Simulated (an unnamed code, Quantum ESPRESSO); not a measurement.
# Polarisability and absorbance of two-dimensional SiSe2 (model structure), part 3 of 4

Wanted: the polarisability per area and the absorbance of a SiSe2 (model structure) sheet. The cell was made here by substitution or stacking, whether or not such a phase is known. The cell is first relaxed with the unnamed code.

Quantum ESPRESSO 7.5; DFT, PBE, plane waves with norm-conserving potentials (PseudoDojo), scalar-relativistic, independent-particle optical response without local fields and without the non-local commutator.

So far. Step 3 (Ground state): There is a gap, 0.61 eV on this mesh (points off the mesh can give less), so no carriers' term is needed.

## 4. Ground state with the final occupations

Level of this step: DFT, PBE, plane waves with norm-conserving potentials (PseudoDojo), scalar-relativistic, ground state (Quantum ESPRESSO).

With the gap or the metal settled, the ground state is repeated with the fitting occupations, and the later steps take its density.

scf.in

```
&control
  calculation = 'scf'
  prefix = 'x'
  outdir = './tmp'
  pseudo_dir = './'
  verbosity = 'high'
/
&system
  ibrav = 0
  nat = 3
  ntyp = 2
  ecutwfc = 70
  occupations = 'fixed'
/
&electrons
  conv_thr = 1e-09
  electron_maxstep = 100
/
ATOMIC_SPECIES
  Se 1.0 Se.upf
  Si 1.0 Si.upf
CELL_PARAMETERS angstrom
  3.509725550719 0.000000002864 0.000000000000
  -1.754862777840 3.039511485802 0.000000000000
  0.000000000000 0.000000000000 19.055728000000
ATOMIC_POSITIONS crystal
  Se 0.333333333333 0.666666666667 0.424672191800
  Se 0.666666666667 0.333333333333 0.575327808200
  Si 1.000000000000 0.000000000000 0.500000000000
K_POINTS automatic
  7 7 1 0 0 0
```

Command:

```bash
mpirun -n 4 pw.x -nk 4 -in scf.in
```

Output:

```text
[banner, memory and clock lines left out]

     using ibrav=0 with symmetry is DISCOURAGED, use correct ibrav instead

     G-vector sticks info

     bravais-lattice index     =            0
     lattice parameter (alat)  =       6.6324  a.u.
     unit-cell volume          =    1371.8262 (a.u.)^3
     number of atoms/cell      =            3
     number of atomic types    =            2
     number of electrons       =        36.00
     number of Kohn-Sham states=           18
     kinetic-energy cutoff     =      70.0000  Ry
     charge density cutoff     =     280.0000  Ry
     scf convergence threshold =      1.0E-09
     mixing beta               =       0.7000
     number of iterations used =            8  plain     mixing
     Exchange-correlation= PBE
                           (   1   4   3   4   0   0   0)

     celldm(1)=   6.632420  celldm(2)=   0.000000  celldm(3)=   0.000000
     celldm(4)=   0.000000  celldm(5)=   0.000000  celldm(6)=   0.000000

     crystal axes: (cart. coord. in units of alat)
               a(1) = (   1.000000   0.000000   0.000000 )
               a(2) = (  -0.500000   0.866025   0.000000 )
               a(3) = (   0.000000   0.000000   5.429407 )

     reciprocal axes: (cart. coord. in units 2 pi/alat)
               b(1) = (  1.000000  0.577350 -0.000000 )
               b(2) = ( -0.000000  1.154701  0.000000 )
               b(3) = (  0.000000 -0.000000  0.184182 )

     ./Se.upf
     Pseudo is Norm-conserving + core correction, Zval = 16.0
     Generated using ONCVPSP code by D. R. Hamann
     Using radial grid of 1214 points,  6 beta functions with:
                l(1) =   0
                l(2) =   0
                l(3) =   1
                l(4) =   1
                l(5) =   2
                l(6) =   2

     ./Si.upf
     Pseudo is Norm-conserving + core correction, Zval =  4.0
     Generated using ONCVPSP code by D. R. Hamann
     Using radial grid of 1510 points,  6 beta functions with:
                l(1) =   0
                l(2) =   0
                l(3) =   1
                l(4) =   1
                l(5) =   2
                l(6) =   2

     atomic species   valence    mass     pseudopotential
     Se               16.00     1.00000     Se( 1.00)
     Si                4.00     1.00000     Si( 1.00)

     12 Sym. Ops., with inversion, found

                                    s                        frac. trans.

     [... symmetry matrices left out ...]
   Cartesian axes

     site n.     atom                  positions (alat units)
         1        Se     tau(   1) = (  -0.0000000   0.5773503   2.3057181  )
         2        Se     tau(   2) = (   0.5000000   0.2886751   3.1236888  )
         3        Si     tau(   3) = (   1.0000000   0.0000000   2.7147034  )

   Crystallographic axes

     site n.     atom                  positions (cryst. coord.)
         1        Se     tau(   1) = (  0.3333333  0.6666667  0.4246722  )
         2        Se     tau(   2) = (  0.6666667  0.3333333  0.5753278  )
         3        Si     tau(   3) = (  1.0000000  0.0000000  0.5000000  )

     number of k points=     8
                       cart. coord. in units 2pi/alat
        k(    1) = (   0.0000000   0.0000000   0.0000000), wk =   0.0408163
        k(    2) = (  -0.0000000   0.1649572   0.0000000), wk =   0.2448980
        k(    3) = (  -0.0000000   0.3299144   0.0000000), wk =   0.2448980
        k(    4) = (  -0.0000000   0.4948717   0.0000000), wk =   0.2448980
        k(    5) = (   0.1428571   0.2474358   0.0000000), wk =   0.2448980
        k(    6) = (   0.1428571   0.4123930   0.0000000), wk =   0.4897959
        k(    7) = (   0.1428571   0.5773503   0.0000000), wk =   0.2448980
        k(    8) = (   0.2857143   0.4948717   0.0000000), wk =   0.2448980

                       cryst. coord.
        k(    1) = (   0.0000000   0.0000000   0.0000000), wk =   0.0408163
        k(    2) = (   0.0000000   0.1428571   0.0000000), wk =   0.2448980
        k(    3) = (   0.0000000   0.2857143   0.0000000), wk =   0.2448980
        k(    4) = (   0.0000000   0.4285714   0.0000000), wk =   0.2448980
        k(    5) = (   0.1428571   0.1428571   0.0000000), wk =   0.2448980
        k(    6) = (   0.1428571   0.2857143   0.0000000), wk =   0.4897959
        k(    7) = (   0.1428571   0.4285714   0.0000000), wk =   0.2448980
        k(    8) = (   0.2857143   0.2857143   0.0000000), wk =   0.2448980

     Dense  grid:   108725 G-vectors     FFT dimensions: (  36,  36, 192)

     Initial potential from superposition of free atoms

     starting charge      35.9992, renormalised to      36.0000

     negative rho (up, down):  1.714E-05 0.000E+00
     Starting wfcs are   22 randomized atomic wfcs

     Self-consistent Calculation

     iteration #  1     ecut=    70.00 Ry     beta= 0.70
     Davidson diagonalization with overlap

------------------
     ethr =  1.00E-02,  avg # of iterations =  2.0

     Threshold (ethr) on eigenvalues was too large:
     Diagonalizing with lowered threshold

     Davidson diagonalization with overlap

------------------
     ethr =  1.33E-04,  avg # of iterations =  4.2

     negative rho (up, down):  2.098E-06 0.000E+00

     total energy              =    -493.46091780 Ry
     estimated scf accuracy    <       0.04269459 Ry

     iteration #  2     ecut=    70.00 Ry     beta= 0.70
     Davidson diagonalization with overlap

------------------
     ethr =  1.19E-04,  avg # of iterations =  2.1

     negative rho (up, down):  5.101E-08 0.000E+00

     total energy              =    -493.46611532 Ry
     estimated scf accuracy    <       0.00312589 Ry

     iteration #  3     ecut=    70.00 Ry     beta= 0.70
     Davidson diagonalization with overlap

------------------
     ethr =  8.68E-06,  avg # of iterations =  2.5

     total energy              =    -493.46648120 Ry
     estimated scf accuracy    <       0.00051032 Ry

     iteration #  4     ecut=    70.00 Ry     beta= 0.70
     Davidson diagonalization with overlap

------------------
     ethr =  1.42E-06,  avg # of iterations =  3.5

     total energy              =    -493.46658575 Ry
     estimated scf accuracy    <       0.00037086 Ry

     iteration #  5     ecut=    70.00 Ry     beta= 0.70
     Davidson diagonalization with overlap

------------------
     ethr =  1.03E-06,  avg # of iterations =  2.2

     total energy              =    -493.46665873 Ry
     estimated scf accuracy    <       0.00000211 Ry

     iteration #  6     ecut=    70.00 Ry     beta= 0.70
     Davidson diagonalization with overlap

------------------
     ethr =  5.87E-09,  avg # of iterations =  5.9

     total energy              =    -493.46666024 Ry
     estimated scf accuracy    <       0.00000637 Ry

     iteration #  7     ecut=    70.00 Ry     beta= 0.70
     Davidson diagonalization with overlap

------------------
     ethr =  5.87E-09,  avg # of iterations =  4.1

     total energy              =    -493.46666191 Ry
     estimated scf accuracy    <       0.00000046 Ry

     iteration #  8     ecut=    70.00 Ry     beta= 0.70
     Davidson diagonalization with overlap

------------------
     ethr =  1.27E-09,  avg # of iterations =  2.1

     total energy              =    -493.46666192 Ry
     estimated scf accuracy    <       0.00000006 Ry

     iteration #  9     ecut=    70.00 Ry     beta= 0.70
     Davidson diagonalization with overlap

------------------
     ethr =  1.55E-10,  avg # of iterations =  4.2

     total energy              =    -493.46666195 Ry
     estimated scf accuracy    <       0.00000003 Ry

     iteration # 10     ecut=    70.00 Ry     beta= 0.70
     Davidson diagonalization with overlap

------------------
     ethr =  8.48E-11,  avg # of iterations =  3.0

     End of self-consistent calculation

          k = 0.0000 0.0000 0.0000 ( 13553 PWs)   bands (ev):

   -48.3513 -48.3513 -48.3505 -48.3505 -48.2910 -48.2910 -48.2891 -48.2891
   -48.2727 -48.2721 -16.1114 -14.1435  -7.1577  -2.6233  -1.7271  -1.7271
    -1.5360  -1.5360

     occupation numbers
     1.0000   1.0000   1.0000   1.0000   1.0000   1.0000   1.0000   1.0000
     1.0000   1.0000   1.0000   1.0000   1.0000   1.0000   1.0000   1.0000
     1.0000   1.0000

          k =-0.0000 0.1650 0.0000 ( 13531 PWs)   bands (ev):

   -48.3506 -48.3505 -48.3499 -48.3496 -48.2908 -48.2907 -48.2897 -48.2894
   -48.2720 -48.2719 -15.8529 -13.9727  -7.1184  -3.7981  -2.6397  -2.5701
    -2.4803  -1.2074

     occupation numbers
     1.0000   1.0000   1.0000   1.0000   1.0000   1.0000   1.0000   1.0000
     1.0000   1.0000   1.0000   1.0000   1.0000   1.0000   1.0000   1.0000
     1.0000   1.0000

          k =-0.0000 0.3299 0.0000 ( 13553 PWs)   bands (ev):

   -48.3504 -48.3502 -48.3492 -48.3487 -48.2909 -48.2908 -48.2902 -48.2900
   -48.2717 -48.2715 -15.1230 -13.5706  -7.6697  -5.6893  -4.0177  -3.5477
    -2.2755  -1.4742

     occupation numbers
     1.0000   1.0000   1.0000   1.0000   1.0000   1.0000   1.0000   1.0000
     1.0000   1.0000   1.0000   1.0000   1.0000   1.0000   1.0000   1.0000
     1.0000   1.0000

     [... further k points left out ...]

     highest occupied level (ev):    -1.2074

!    total energy              =    -493.46666195 Ry
     estimated scf accuracy    <          8.5E-11 Ry

     The total energy is the sum of the following terms:
     one-electron contribution =   -1672.21099174 Ry
     hartree contribution      =     832.25434706 Ry
     xc contribution           =     -99.99118817 Ry
     ewald contribution        =     446.48117090 Ry

     convergence has been achieved in  10 iterations

     XML data file, charge density, pseudopotentials, collected wavefunctions

```

## 5. Bands on the whole mesh, 18×18×1

At the fixed density, many empty bands are solved on the mesh of the response, since the spectrum sums over them.

This step: DFT, PBE, plane waves with norm-conserving potentials (PseudoDojo), scalar-relativistic, bands at fixed density (Quantum ESPRESSO 7.5).

nscf.in, as its differences from scf.in of step 4:

```diff
@@ -1,3 +1,3 @@
 &control
-  calculation = 'scf'
+  calculation = 'nscf'
   prefix = 'x'
@@ -5,3 +5,2 @@
   pseudo_dir = './'
-  verbosity = 'high'
 /
@@ -13,2 +12,5 @@
   occupations = 'fixed'
+  nbnd = 49
+  nosym = .true.
+  noinv = .true.
 /
@@ -17,2 +19,3 @@
   electron_maxstep = 100
+  diago_full_acc = .true.
 /
@@ -30,2 +33,2 @@
 K_POINTS automatic
-  7 7 1 0 0 0
+  18 18 1 0 0 0
```

Command:

```bash
mpirun -n 4 pw.x -nk 4 -in nscf.in
```

Output:

```text
[banner, memory and clock lines left out]

     Atomic positions and unit cell read from directory:

     G-vector sticks info

     bravais-lattice index     =            0
     lattice parameter (alat)  =       6.6324  a.u.
     unit-cell volume          =    1371.8262 (a.u.)^3
     number of atoms/cell      =            3
     number of atomic types    =            2
     number of electrons       =        36.00
     number of Kohn-Sham states=           49
     kinetic-energy cutoff     =      70.0000  Ry
     charge density cutoff     =     280.0000  Ry
     Exchange-correlation= PBE
                           (   1   4   3   4   0   0   0)

     celldm(1)=   6.632420  celldm(2)=   0.000000  celldm(3)=   0.000000
     celldm(4)=   0.000000  celldm(5)=   0.000000  celldm(6)=   0.000000

     crystal axes: (cart. coord. in units of alat)
               a(1) = (   1.000000   0.000000   0.000000 )
               a(2) = (  -0.500000   0.866025   0.000000 )
               a(3) = (   0.000000   0.000000   5.429407 )

     reciprocal axes: (cart. coord. in units 2 pi/alat)
               b(1) = (  1.000000  0.577350 -0.000000 )
               b(2) = ( -0.000000  1.154701  0.000000 )
               b(3) = (  0.000000 -0.000000  0.184182 )

     ./Se.upf
     Pseudo is Norm-conserving + core correction, Zval = 16.0
     Generated using ONCVPSP code by D. R. Hamann
     Using radial grid of 1214 points,  6 beta functions with:
                l(1) =   0
                l(2) =   0
                l(3) =   1
                l(4) =   1
                l(5) =   2
                l(6) =   2

     ./Si.upf
     Pseudo is Norm-conserving + core correction, Zval =  4.0
     Generated using ONCVPSP code by D. R. Hamann
     Using radial grid of 1510 points,  6 beta functions with:
                l(1) =   0
                l(2) =   0
                l(3) =   1
                l(4) =   1
                l(5) =   2
                l(6) =   2

     atomic species   valence    mass     pseudopotential
     Se               16.00     1.00000     Se( 1.00)
     Si                4.00     1.00000     Si( 1.00)

     No symmetry found

   Cartesian axes

     site n.     atom                  positions (alat units)
         1        Se     tau(   1) = (  -0.0000000   0.5773503   2.3057181  )
         2        Se     tau(   2) = (   0.5000000   0.2886751   3.1236888  )
         3        Si     tau(   3) = (   1.0000000   0.0000000   2.7147034  )

     number of k points=   324

     Number of k-points >= 100: set verbosity='high' to print them.

     Dense  grid:   108725 G-vectors     FFT dimensions: (  36,  36, 192)

     The potential is recalculated from file :

     Starting wfcs are   22 randomized atomic wfcs +   27 random wfcs

     Band Structure Calculation
     Davidson diagonalization with overlap

     ethr =  2.78E-12,  avg # of iterations = 62.4

     End of band structure calculation

     Number of k-points >= 100: set verbosity='high' to print the bands.

     highest occupied, lowest unoccupied level (ev):    -1.2213   -0.7246

     XML data file, pseudopotentials, collected wavefunctions

[... left out ...]
ulation
     Davidson diagonalization with overlap

     ethr =  2.78E-12,  avg # of iterations = 62.4

     End of band structure calculation

     Number of k-points >= 100: set verbosity='high' to print the bands.

     highest occupied, lowest unoccupied level (ev):    -1.2213   -0.7246

     XML data file, pseudopotentials, collected wavefunctions

```

(Part 3 of 4 ends here.)

[Machine, clock, banner and «Message from routine» lines are left out of the logs.]

[Logs are printed without paths, hosts, clocks, repeated set-up lines and the standing remarks that a program may print on its own settings, such as how far it seeks lower states.]

[Hosts, paths, dates, database ids (printed as entryN), source tags and the programs' standing remarks are cut or masked in the printed files.]
